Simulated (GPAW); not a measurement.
# Bilayer T-MgI2: surface electronic structure, part 3 of 4

How far below the vacuum do the levels of bilayer T-MgI2 lie, and where along the normal do they sit? Spin–orbit coupling is left out of the bands unless a step names it.

GPAW 26.7.0; DFT, PBEsol, PAW datasets of GPAW, plane waves, scalar-relativistic.

So far, gap on the k-mesh (eV): step 3 (relaxation) 3.60.

### 4. Bands by layer

The main run: bands along the zone's path, each state's share in the top and middle regions, the DOS and the planar potential.

run.py

```python
import json
import numpy as np
from ase import Atoms
from ase.parallel import paropen
from gpaw import GPAW, PW, FermiDirac, Mixer, MixerDif, setup_paths

setup_paths.insert(0, '.')
atoms = Atoms(['I', 'Mg', 'I', 'I', 'Mg', 'I'],
              cell=[[4.14, 0.0, 0.0], [-2.07, 3.585345, 0.0], [0.0, 0.0, 25.32]],
              scaled_positions=[[0.333333, 0.666667, 0.701715], [0.0, 0.0, 0.635962], [0.666667, 0.333333, 0.570239], [0.333333, 0.666667, 0.429761], [-0.0, -0.0, 0.364038], [0.666667, 0.333333, 0.298285]],
              pbc=(True, True, True))
params = dict(mode=PW(420),
              xc='PBEsol',
              kpts={'size': (6, 6, 1), 'gamma': True},
              occupations=FermiDirac(0.02),
              nbands=-12,
              maxiter=200,
              txt='gs.txt',
              mixer=Mixer(0.05, 8, 80))
atoms.calc = calc = GPAW(**params)
atoms.get_potential_energy()
ef = calc.get_fermi_level()
nk, ns = len(calc.get_ibz_k_points()), calc.get_number_of_spins()
out = dict(free=atoms.get_potential_energy(force_consistent=True), ef=ef, nel=calc.get_number_of_electrons(), cell=atoms.cell[:], frac=atoms.get_scaled_positions(wrap=False),
           eig=[[calc.get_eigenvalues(k, s) for k in range(nk)] for s in range(ns)], forces=atoms.get_forces(apply_constraint=False))
out['v'] = calc.get_electrostatic_potential().mean(axis=(0, 1))
out['site_potential'] = calc.get_atomic_electrostatic_potentials()
dos = calc.dos(shift_fermi_level=False)
e = ef + np.arange(-30, 12, 0.05)
out['e'], out['dos'] = e - ef, dos.raw_dos(e, width=0.12)
kpts = [[0.333333, 0.333333, 0.0], [0.316667, 0.316667, 0.0], [0.3, 0.3, 0.0], [0.283333, 0.283333, 0.0], ..., [0.35, 0.3, 0.0]]  # list cut here
bands = calc.fixed_density(kpts=kpts, symmetry='off', txt='bands.txt', convergence={'bands': -3})
out['band_e'] = [[bands.get_eigenvalues(k, s) for k in range(len(kpts))] for s in range(ns)]
bands.write('bands.gpw', mode='all')
with paropen('out.json', 'w') as f:
    json.dump(out, f, default=lambda a: a.tolist())
```

Run with:

```bash
$ gpaw-setup -f PBEsol I > setup.log
$ gpaw-setup -f PBEsol Mg > setup.log
$ OMP_NUM_THREADS=1 mpirun -n 4 gpaw python run.py > run.log
```

Numbers of over 12 decimals in the logs are rounded to 6 here.

Output:

```text
__  _  _
 | _ |_)|_||  |
 |__||  | ||/\| - 26.7.0

units:  Angstrom and eV
cores:  4
OpenMP: True

Versions:

Paths:

Git-hashes:

OMP_NUM_THREADS: 1

Environment variables:
  GPAW_CPUPY:          False
  GPAW_DEBUG:          False
  GPAW_MPI_BACKEND:    cgpaw
  GPAW_MPI_OPTIONS:    None
  GPAW_NO_C_EXTENSION: False
  GPAW_NO_GPU_MPI:     False
  GPAW_TRACE:          False
  GPAW_USE_GPUS:       False

Input parameters:
  mode=PW(ecut=420.0),
  kpts=MonkhorstPack(size=(6, 6, 1), gamma=True),
  maxiter=200,
  mixer=Pulay(name='pulay', nmaxold=8, beta=0.05, weight=80, sigma=0.015, g_ss=None),
  nbands=-12,
  occupations=Occupations(name='fermi-dirac', width=0.02, fixmagmom=False),
  xc=XC(name='PBEsol')

Diagonalizing LCAO Hamiltonian
Converting LCAO to pw mode

         I

       Mg
             I

         I

       Mg

             I

Atoms  # Å, Bohr magnetons
|   | symbol |         x |        y |         z |    initial magnetic moments |
|---|--------|-----------|----------|-----------|-----------------------------|
| 0 |      I | -0.000002 | 2.390231 | 17.767424 | ( 0.0000,  0.0000,  0.0000) |
| 1 |     Mg |  0.000000 | 0.000000 | 16.102558 | ( 0.0000,  0.0000,  0.0000) |
| 2 |      I |  2.070002 | 1.195114 | 14.438451 | ( 0.0000,  0.0000,  0.0000) |
| 3 |      I | -0.000002 | 2.390231 | 10.881549 | ( 0.0000,  0.0000,  0.0000) |
| 4 |     Mg |  0.000000 | 0.000000 |  9.217442 | ( 0.0000,  0.0000,  0.0000) |
| 5 |      I |  2.070002 | 1.195114 |  7.552576 | ( 0.0000,  0.0000,  0.0000) |

Unit cell  # Å
| periodic |         x |        y |         z |   lengths |     angles |
|----------|-----------|----------|-----------|-----------|------------|
|      yes |  4.140000 | 0.000000 |  0.000000 |  4.140000 |  90.000000 |
|      yes | -2.070000 | 3.585345 |  0.000000 |  4.140000 |  90.000000 |
|      yes |  0.000000 | 0.000000 | 25.320000 | 25.320000 | 120.000001 |

Number of symmetries: 2
Symmetry operations  # r_c * U_cc + t_c -> r_c
|   | kind |            matrix            |
|---|------|------------------------------|
| 0 |  E   |  1, 0, 0,  0, 1, 0,  0, 0, 1 |
| 1 |  i   | -1, 0, 0,  0,-1, 0,  0, 0,-1 |

BZ-sampling:
  Number of BZ points: 36
  Number of IBZ points: 20

  Monkhorst-Pack size: [6, 6, 1]
  Monkhorst-Pack shift: [0.083333, 0.083333, 0.0]

K-points  # in reciprocal-cell coordinates
|     |                                coordinates |     weight |
|-----|--------------------------------------------|------------|
|   0 | (  0.00000000,   0.00000000,   0.00000000) | 0.02777778 |
|   1 | (  0.00000000,   0.16666667,   0.00000000) | 0.05555556 |
|   2 | (  0.00000000,   0.33333333,   0.00000000) | 0.05555556 |
|   3 | (  0.00000000,   0.50000000,   0.00000000) | 0.02777778 |
|   4 | (  0.16666667,  -0.33333333,   0.00000000) | 0.05555556 |
|   5 | (  0.16666667,  -0.16666667,   0.00000000) | 0.05555556 |
|   6 | (  0.16666667,   0.00000000,   0.00000000) | 0.05555556 |
|   7 | (  0.16666667,   0.16666667,   0.00000000) | 0.05555556 |
|   8 | (  0.16666667,   0.33333333,   0.00000000) | 0.05555556 |
|   9 | (  0.16666667,   0.50000000,   0.00000000) | 0.05555556 |
| ... |                                            |            |
|  19 | (  0.50000000,   0.50000000,   0.00000000) | 0.02777778 |

Plane wave coefficients: 7382
Cutoff: 420.0 eV

Spin-components: 1 (collinear spins)
Bands:           36
Projectors:      30
Spin-degeneracy: 2
Datatype:        complex128

  Storage: CPU
  Wave functions: 83_232_000 bytes (20_808_000 per core)
  Projectors: 57_800_000 bytes (14_450_000 per core)

Parallelization:
  kpt:    4
  domain: 1
  band:   1

Density:
  Valence electrons: 48.0
  Components: 1
  Grid points: [ 20  20 120]
  Charge: 0.0  # |e|

Potential:
  Grid points: [ 20  20 120]

species:
  I:
    name:    Iodine
    Z:       53.0
    valence: 7
    core:    46
    charge:  0.0  # [|e|]
    compensation charges:
      type: gauss
      rc: 0.37  # [Å]
      lmax: 2
    cutoffs:
      filter: 2.06  # [Å]
      core: 2.90  # [Å]
    projectors
    | kind |    occ | energy [eV] | rcut [Å] |
    |------|--------|-------------|----------|
    |   5s |  2.000 |     -17.423 |    1.164 |
    |   5p |  5.000 |      -7.100 |    1.164 |
    |    s |        |       9.788 |    1.164 |
    |    p |        |      20.112 |    1.164 |
    |    d |        |       0.000 |    1.164 |

    Using partial waves for I as LCAO basis

  Mg:
    name:    Magnesium
    Z:       12.0
    valence: 10
    core:    2
    charge:  0.0  # [|e|]
    compensation charges:
      type: gauss
      rc: 0.33  # [Å]
      lmax: 2
    cutoffs:
      filter: 1.86  # [Å]
      core: 0.54  # [Å]
    projectors
    | kind |    occ | energy [eV] | rcut [Å] |
    |------|--------|-------------|----------|
    |   2s |  2.000 |     -79.588 |    1.090 |
    |   3s |  2.000 |      -4.679 |    1.090 |
    |   2p |  6.000 |     -46.550 |    1.085 |
    |   3p |  0.000 |      -1.306 |    1.085 |
    |    d |        |       0.000 |    1.037 |

    Using partial waves for Mg as LCAO basis

Reference energy: -784715.371796  # eV

eigensolver:
  PPCG
  Converge bands: occupied
  niter=2

density mixing:
  Pulay-Mixer
  Linear mixing parameters: 0.05
  Old densities: 8
  Fourier metric: weight=80, sigma=0.015

occupation numbers:
  Fermi-Dirac:
    width: 0.0200  # eV

poisson solver:
  ecut: 3360.0  # eV

xc functional:
  name: PBEsol with 2 nearest neighbor stencil

Initialization done in: 2.667 s

convergence criteria:
- Maximum [total energy] change in last 3 cyles: 0.0005 eV / valence electron
- Maximum integral of absolute [dens]ity change: 0.0001 electrons / valence electron
- Maximum integral of absolute [eigenst]ate change: 4e-08 eV^2 / valence electron
maximum number of iterations: 200

SCF iterations
|iter     |     time |      energy | eigst |  dens |
|---------|----------|-------------|-------|-------|
|iter:   1|       0s |  -17.077641 | -0.25 |       |
|iter:   2|       1s |  -17.067993 | -1.69 | -1.40 |
|iter:   3|       2s |  -16.917903 | -2.14 | -1.43 |
|iter:   4|       2s |  -16.917747 | -2.26 | -1.64 |
|iter:   5|       3s |  -16.904512c| -2.82 | -1.81 |
|iter:   6|       4s |  -16.904272c| -3.20 | -2.18 |
|iter:   7|       4s |  -16.902548c| -3.95 | -2.61 |
|iter:   8|       5s |  -16.902605c| -4.47 | -3.22 |
|iter:   9|       6s |  -16.902517c| -4.98 | -3.18 |
|iter:  10|       6s |  -16.902511c| -5.33 | -3.62 |
|iter:  11|       7s |  -16.902510c| -5.83 | -4.00c|
|iter:  12|       8s |  -16.902510c| -6.16 | -4.12c|
|iter:  13|       8s |  -16.902510c| -6.55 | -4.62c|
|iter:  14|       9s |  -16.902510c| -6.91 | -4.96c|
|iter:  15|      10s |  -16.902510c| -7.24 | -5.40c|
|iter:  16|      10s |  -16.902510c| -7.52c| -5.62c|

Converged in 16 steps
SCF loop duration: 10.366 s (0.648 s/step)
Energy contributions relative to reference atoms: (reference = -784715.371796)

Energy contributions:
  Kinetic:          23.464906
  Coulomb:         -21.127692
  Zero:             -0.145461
  External:          0.000000
  Xc:              -19.094263
  Entropy:          -0.000000
  Spinorbit:         0.000000
  ----------------------------
  Free energy:     -16.902510
  Extrapolated:    -16.902510

dipole moment: (-5.943565, -10.294557, 0.000446)  # |e|*Ang

Fermi level: 0.487
Eigenvalues  # (at kpt = [0.000, 0.000, 0.000])
| band index |      eig [eV] | occ [0-2] |
|------------|---------------|-----------|
|          0 |       -76.554 |     2.000 |
|        ... |               |           |
|         16 |        -2.014 |     2.000 |
|         17 |        -1.980 |     2.000 |
|         18 |        -1.964 |     2.000 |
|         19 |        -1.964 |     2.000 |
|         20 |        -1.720 |     2.000 |
|         21 |        -1.720 |     2.000 |
|         22 |        -1.673 |     2.000 |
|         23 |        -1.673 |     2.000 |
|         24 |         2.229 |     0.000 |
|         25 |         2.716 |     0.000 |
|         26 |         3.129 |     0.000 |
|         27 |         3.168 |     0.000 |
|         28 |         4.346 |     0.000 |
|         29 |         4.502 |     0.000 |
|         30 |         5.000 |     0.000 |
|         31 |         5.000 |     0.000 |
|        ... |               |           |
|         35 |         6.211 |     0.000 |

Gap: 3.598 eV
Transition (v -> c):
  (s=0, k=0, n=23, [0.00, 0.00, 0.00]) -> (s=0, k=3, n=24, [0.00, 0.50, 0.00])
Direct/indirect transitions are different
Direct gap: 3.902 eV
Transition at: (s=0, k=0, n=23, [0.00, 0.00, 0.00])

Forces  # eV/Ang
|        x |        y |        z |
|----------|----------|----------|
|  0.00000 | -0.00000 |  0.00425 |  # I    0
|  0.00000 |  0.00000 |  0.00917 |  # Mg   1
| -0.00000 |  0.00000 |  0.00737 |  # I    2
|  0.00000 | -0.00000 | -0.00737 |  # I    3
| -0.00000 | -0.00000 | -0.00917 |  # Mg   4
| -0.00000 |  0.00000 | -0.00425 |  # I    5

Force computation time: 0.096  # s
```

The job ended after 70 s (4 MPI ranks of AMD EPYC 9R45, shared host).

Numbers from this step:

- Fermi energy: 0.4871 eV
- ionisation potential, upper face: 6.4 eV
- upper vacuum level less the lowest empty level (Kohn–Sham affinity): 2.802 eV
- ionisation potential, lower face: 6.4 eV

A(k,E), total over k along the path and E. Zero: valence-band maximum.

Ten even steps from '0' (0.0 eV⁻¹) to '9' (11.8 eV⁻¹), each cell a mean:
```
112222321233333233211111113311
221222345322222221122222233222
000000000220001222222222220000
111112222212222221000000000011
111100000011111101221000002211
000000000000100000001222210000
000000000000000000000000000000
000000000000000000000000000000
000000000000000000000000000000
000000000000000000000000000000
000000000000000000000000000000
000000000001111000000000000000
001112235679998644333221100000
433234543442123554433344444444
012332124210001222223344432210
222222330000000002111110012322
544222100000000000121100001345
222222222221112222222222222222
000000000000000000000222222100
000000000000000000000000000000
000000000000000000000000000000
000000000000000000000000000000
```
Columns: k along the path (Å⁻¹) from 0 to 2.39; rows upwards: E (eV) from -5.54 to 6.75.

A(k,E), top over k along the path and E. Zero: valence-band maximum.

Ten even steps from '_' (0.01 eV⁻¹) to '@' (3.38 eV⁻¹), each cell a mean:
```
..::--::::::--::..::--======--------::::::........::--==::..
::::::::::--==++**==--::::::----::::::::--::::----====::::::
________________..::::______::::::::::::::::------::________
........::--------::::::::::::::--::____________________....
..........__________..::::::....__..::::..________..::::....
________________________..______________::----::--::________
____________________________________________________________
____________________________________________________________
____________________________________________________________
____________________________________________________________
____________________________________________________________
______________________........______________________________
____....::::::--++**##@@@@@@%%**====------::::....__________
====--::--==++====++==::..::==++++======--==================
__..::==--::..::==::..______..::--::::::--======++==--::..__
::::------------__________________::::........____..----::::
++++==--::::..______________________..::::..________..--++++
::::::----::::::::::::::::::::::::::::----::::::::::::::::::
________________________________________..::::::::::::....__
____________________________________________________________
____________________________________________________________
____________________________________________________________
```
Columns: k along the path (Å⁻¹) from 0 to 2.39; rows upwards: E (eV) from -5.54 to 6.75.

A(k,E), middle over k along the path and E. Zero: valence-band maximum.

Ten even steps from '0' (0.01 eV⁻¹) to '9' (5.08 eV⁻¹), each cell a mean:
```
011111210112221111111110112210
111111223100000110111112222111
000000000110001211112222210000
000011111112221111000000000000
111000000011111000110000001111
000000000000100000001111110000
000000000000000000000000000000
000000000000000000000000000000
000000000000000000000000000000
000000000000000000000000000000
000000000000000000000000000000
000000000001111000000000000000
000112235679998644333221100000
333224543442113454333333344334
012332123210000122222333432110
222222220000000002111100012222
443222100000000000121100001244
222222111111111111122222221222
000000000000000000000122222100
000000000000000000000000000000
000000000000000000000000000000
000000000000000000000000000000
```
Columns: k along the path (Å⁻¹) from 0 to 2.39; rows upwards: E (eV) from -5.54 to 6.75.

Peaks of A(k,E) at the labelled points: for each region the eleven nearest the zero at most, each over 6 % of that point's highest, and the highest may be left out; weight and spread sum the levels within three half widths or 0.3 eV, so near peaks share levels. Peaks of the spectral function, the first 40 of 97 rows:

```
point  weight on  E (eV)  A (1/eV)  weight near the peak  rms spread of levels (eV)
    K      total   -3.22     6.456                     2                      0.043
    K      total   -2.64     9.438                     4                      0.098
    K      total   -2.46     9.444                     4                      0.098
    K      total   -2.08     5.472                     2                      0.077
    K      total   -1.94     5.263                     2                      0.077
    K      total   -0.98     8.465                     2                          0
    K      total   -0.64     8.451                     2                          0
    K      total     4.2     4.082                     1                          0
    K      total    4.68     4.099                     1                          0
    K      total    6.08     8.081                     2                          0
    K      total    6.84     8.048                     2                          0
    K        top    -3.2     2.051                 0.631                      0.043
    K        top   -2.64     2.675                 1.247                      0.097
    K        top   -2.46     3.191                 1.247                      0.097
    K        top   -2.08     1.596                 0.556                      0.077
    K        top   -1.94     1.436                 0.556                      0.077
    K        top   -0.98     2.767                 0.658                          0
    K        top   -0.64     2.467                  0.58                          0
    K        top     4.2     1.392                  0.34                          0
    K        top    4.68     1.557                 0.382                          0
    K        top    6.08     2.675                 0.661                          0
    K        top    6.84     3.081                 0.769                          0
    K     middle   -3.24      2.42                 0.738                      0.043
    K     middle   -2.64     4.088                 1.506                      0.096
    K     middle   -2.46     3.062                 1.506                      0.096
    K     middle   -2.08      2.28                 0.889                      0.077
    K     middle   -1.94     2.391                 0.889                      0.077
    K     middle   -0.98     2.932                 0.683                          0
    K     middle   -0.64     3.516                  0.84                          0
    K     middle     4.2     1.298                  0.32                          0
    K     middle    4.68     0.984                 0.237                          0
    K     middle    6.08     2.726                 0.677                          0
    K     middle    6.84     1.869                 0.457                          0
    Γ      total   -3.32     4.146                     1                          0
    Γ      total    -2.9     4.146                     1                          0
    Γ      total   -1.02     4.317                     1                          0
    Γ      total   -0.32     19.51                     7                      0.122
    Γ      total   -0.02     16.06                     7                      0.136
    Γ      total     3.9     4.177                     1                          0
    Γ      total    4.38     4.341                     1                          0
```

(Continued in part 4 of 4.)

[Logs are printed without paths, hosts, clocks, repeated set-up lines and the standing remarks that a program may print on its own settings, such as how far it seeks lower states.]

[Hosts, paths, dates, database ids (printed as entryN), source tags and the programs' standing remarks are cut or masked in the printed files.]

[Maps of the electrostatic potential energy from the unnamed code leave out the sawtooth potential of an applied field or a dipole correction, so their vacuum need not be flat; work functions include it.]
